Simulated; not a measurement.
## InSe (model structure): second-harmonic generation and kin

Aim: the second-order susceptibility of InSe (model structure), which has no centre of inversion. The cell was made here by substitution or stacking, whether or not such a phase is known.

Program: an electronic-structure code. Level of theory: DFT, PBE, plane-wave PAW, default files, scalar-relativistic, independent-particle optical response without local fields. Results are calculated unless marked as measured.

Most raw output is cut from this account.

## Step 1: The structure

The cell holds 4 atoms: 2 In and 2 Se. Cell: a = 4.055 Å, b = 4.055 Å, c = 33.996 Å, α = 90.0°, β = 90.0°, γ = 60.0°. All Ga replaced by In in a single layer of GaSe. Vacuum lies along c. The height across the vacuum is the one that the program set for its solve, not the one typed.

## Step 2: Relaxation

Spectra hang on bond lengths, so the cell is first brought to its minimum.

This step: DFT, PBE, plane-wave PAW, default files, scalar-relativistic, relaxation.

input.yaml reads:

```yaml
crystal:
  lattice:
    - [4.0549047, 0.0, 0.0]
    - [2.02745236, 3.51165048, 0.0]
    - [0.0, 0.0, 20.74487116]
  atoms:
    - { symbol: In, position: [0.0, 0.0, 0.43689915] }
    - { symbol: In, position: [0.0, 0.0, 0.56304777] }
    - { symbol: Se, position: [0.66666667, 0.66666667, 0.62286881] }
    - { symbol: Se, position: [0.66666667, 0.66666667, 0.37713119] }
  periodic: [true, true, false]
kpoints:
  mp_grid: { grid: [8, 8, 1] }
scf:
  occupations: { method: fermi_dirac, width: 0.05 }
hamiltonian:
  xc: pbe
  pseudopotentials: { kind: paw }
output:
  forces: true
  stress: true
relax:
  f_tol: 0.02
  max_steps: 50
  cell: {}
```

Launch:

```
dft run input.yaml --threads 4 --pin off --max-ram 8192MiB --backend cpu --events-out ev --progress --plain --runs-dir out
```

Wall time 14 s (4 threads of Intel Xeon Platinum 8488C (Sapphire Rapids), shared host); peak memory 0.9 GiB.

With the open boundary the program solves in a cell lengthened to 34.0 Å along the normal; volumes below are of that cell.

Step by step:

| step | energy less that of the first step (eV) | largest force component (eV/Å) | volume (Å³) |
| --- | --- | --- | --- |
| 1 | 0.0000 | 1.0381 | 484.08 |
| 2 | -0.1296 | 0.3405 | 488.76 |
| 3 | -0.1468 | 0.1353 | 489.60 |
| 4 | -0.1490 | 0.0268 | 490.53 |
| 5 | -0.1491 | 0.0029 | 490.83 |
| 6* | -0.1494 | 0.0028 | 490.83 |

Relaxation steps marked * repeat the geometry before them on a plane-wave basis chosen anew for their cell, so energy and pressure can jump there.

The run keeps the 12 symmetry operations that it works with, so distortions that break them were not tested.

| cell as run | before | after | change |
| --- | --- | --- | --- |
| a (Å) | 4.055 | 4.083 | +0.7 % |
| b (Å) | 4.055 | 4.083 | +0.7 % |

The atoms that moved most (Å, along periodic axes as changes of fractional coordinates times the final cell, across vacuum about the mean position):

| atom | dx | dy | dz | length |
| --- | --- | --- | --- | --- |
| Se3 | 0.000 | 0.000 | 0.139 | 0.139 |
| Se4 | 0.000 | 0.000 | -0.139 | 0.139 |
| In1 | 0.000 | 0.000 | -0.104 | 0.104 |
| In2 | 0.000 | 0.000 | 0.104 | 0.104 |

The relaxed structure:

```xyz
4
Lattice="4.0831 0.0000 0.0000 2.0415 3.5361 0.0000 0.0000 0.0000 33.9956" Properties=species:S:1:pos:R:3
In    0.0000    0.0000    8.9597
In    0.0000    0.0000   11.7846
Se    4.0831    2.3574   13.0597
Se    4.0831    2.3574    7.6847
```

The relaxation ends with a largest force component of 0.0028 eV/Å.

## Step 3: Ground state and bands

First the ground state: is it a metal or has it a gap?

This step: DFT, PBE, plane-wave PAW, default files, scalar-relativistic, ground state.

input.yaml reads:

```yaml
crystal:
  lattice:
    - [4.0830832647, -5.8e-09, 0.0]
    - [2.0415416374, 3.5360538301, 0.0]
    - [0.0, 0.0, 20.38]
  atoms:
    - { symbol: In, position: [0.0, 0.0, 0.4306943564] }
    - { symbol: In, position: [0.0, 0.0, 0.5693056436] }
    - { symbol: Se, position: [0.6666666667, 0.6666666667, 0.6318699145] }
    - { symbol: Se, position: [0.6666666667, 0.6666666667, 0.3681300855] }
kpoints:
  mp_grid: { grid: [8, 8, 1] }
  band_path:
    path:
      - [0.0, 0.0, 0.0]
      - [0.0, -0.5, 0.0]
      - [0.33333333, -0.33333333, 0.0]
      - [0.0, 0.0, 0.0]
    npoints: 20
scf:
  occupations: { method: fermi_dirac, width: 0.05 }
  n_extra_bands: 8
hamiltonian:
  xc: pbe
  pseudopotentials: { kind: paw }
output:
  forces: true
  stress: true
  populations: true
  write_bands: true
  write_density: true
  write_potential: true
  elf: true
  volumetric_format: npy
```

Elapsed: 5.8 s, on 4 threads; peak memory 0.88 GiB; 22 s of CPU time.

Numbers from this step:

```
free energy                  : -22135.9397 eV
Fermi energy                 : -0.1962 eV
gap by band count            : 1.407 eV
electrons                    : 58
symmetry operations          : 12
gap on the path              : 1.402 eV
least direct gap on the path : 1.474 eV
```

There is a gap, 1.40 eV on the path.

## Step 4: Spectrum

The spectrum is a sum over vertical transitions between filled and empty bands at the fixed density, so many empty bands are needed.

This step: DFT, PBE, plane-wave PAW, default files, scalar-relativistic, independent-particle optical response without local fields.

input.yaml, the sections that differ from step 3:

```yaml
kpoints:
  mp_grid: { grid: [8, 8, 1] }
scf:
  occupations: { method: fixed }
output:
  optics:
    e_range: [0, 15]
    de: 0.05
    sigma: 0.1
    nscf_kmesh: { grid: [15, 15, 1] }
    bands: { spectra_wanted_up_to: 15 }
# crystal, hamiltonian: as in step 3
```

Wall time 44 s (4 threads); peak memory 1.6 GiB; 2.7 min of CPU time.

This step gave:

```
static polarisability along x                         : 5.099 Å
onset (0.5 % absorbance, or the direct gap if higher) : 1.857 eV
strongest absorbance peak                             : 4.193 eV
peak absorbance                                       : 24.86 %
least direct gap on the mesh                          : 1.474 eV
bands summed                                          : 91
spectra valid up to                                   : 20.71 eV
program's estimate of the k-sum error in Im epsilon   : 0.11 %
electrons in the f-sum                                : 23.69
```

The absorbance of the free sheet, E ∥ x or y has structure finer than the step of the table below, so its rows give means over 0.5 eV, whole bins alone (the curve runs from 0 to 15 eV). Peaks (eV: height): 4.20: 24.8, 5.05: 16.6, 6.10: 21.5, 8.95: 9.60.

The absorbance of the free sheet, E ∥ x or y by photon energy; means over each step:

| photon energy (eV) | absorbance of the free sheet, E ∥ x or y (%) |
| --- | --- |
| 1.5 | 0.00119 |
| 2.0 | 1.79 |
| 2.5 | 2.72 |
| 3.0 | 6.98 |
| 3.5 | 16.6 |
| 4.0 | 23.7 |
| 4.5 | 17.3 |
| 5.0 | 14.4 |
| 5.5 | 14.0 |
| 6.0 | 18.5 |
| 6.5 | 15.5 |
| 7.0 | 10.7 |
| 7.5 | 8.49 |
| 8.0 | 8.32 |
| 8.5 | 5.77 |
| 9.0 | 7.71 |
| 9.5 | 7.59 |
| 10.0 | 5.31 |
| 10.5 | 4.77 |
| 11.0 | 3.80 |
| 11.5 | 3.10 |
| 12.0 | 2.93 |
| 12.5 | 2.52 |
| 13.0 | 2.70 |
| 13.5 | 2.77 |
| 14.0 | 3.30 |
| 14.5 | 3.02 |

## Step 5: Second-order susceptibility

The static χ(2) follows from first-order wave functions by the 2n+1 theorem, local fields included.

This step: DFT, PBE, plane-wave PAW, default files, scalar-relativistic, static second-order response by perturbation theory.

input.yaml, the sections that differ from step 4:

```yaml
crystal:
  lattice:
    - [4.0830832647, -5.8e-09, 0.0]
    - [2.0415416374, 3.5360538301, 0.0]
    - [0.0, 0.0, 20.38]
  atoms:
    - { symbol: In, position: [0.0, 0.0, 0.4306943564] }
    - { symbol: In, position: [0.0, 0.0, 0.5693056436] }
    - { symbol: Se, position: [0.6666666667, 0.6666666667, 0.6318699145] }
    - { symbol: Se, position: [0.6666666667, 0.6666666667, 0.3681300855] }
  periodic: [true, true, false]
dielectric:
  raman: true
# kpoints, scf, hamiltonian: as in step 4
# output: removed
```

The job ended after 20 min (4 threads; peak memory 5.2 GiB).

Numbers from this step:

```
largest chi(2) component at low energy : 91.61 nm pm/V
```

Static second-order susceptibility; symmetry ties some of these components together, cell value times cell height. Chi2, by row:

| component | χ(2) (nm·pm/V) |
| --- | --- |
| xxy | -91.61 |
| yyy | 91.61 |

## Step 6: Results

```
gap on the path                                                      : 1.40 eV
least direct gap on the path                                         : 1.47 eV
static polarisability along x                                        : 5.10 Å
onset (0.5 % absorbance, or the direct gap if higher)                : 1.86 eV
strongest absorbance peak                                            : 4.19 eV
peak absorbance                                                      : 24.9 %
largest chi(2) component at low energy (second-order susceptibility) : 91.6 nm pm/V
```

What this shows: The largest component at low energy is 91.6 nm pm/V. In the base spectrum excitons and phonon-assisted transitions are missing, and so are local fields; PBE gaps are as a rule too small, which pulls the onset down and the polarisability up. In the base run ε includes the program's bounded estimate of what the bands above those summed add. Spin-orbit coupling is left out although heavy atoms are present. In the base run the cell is 20.4 Å high, and the in-plane polarisability is (ε − 1) times that height over 4π; a run in another cell uses its own height.

[Logs are printed without paths, hosts, clocks, repeated set-up lines and the standing remarks that a program may print on its own settings, such as how far it seeks lower states.]

[Hosts, paths, dates, database ids (printed as entryN), source tags and the programs' standing remarks are cut or masked in the printed files.]
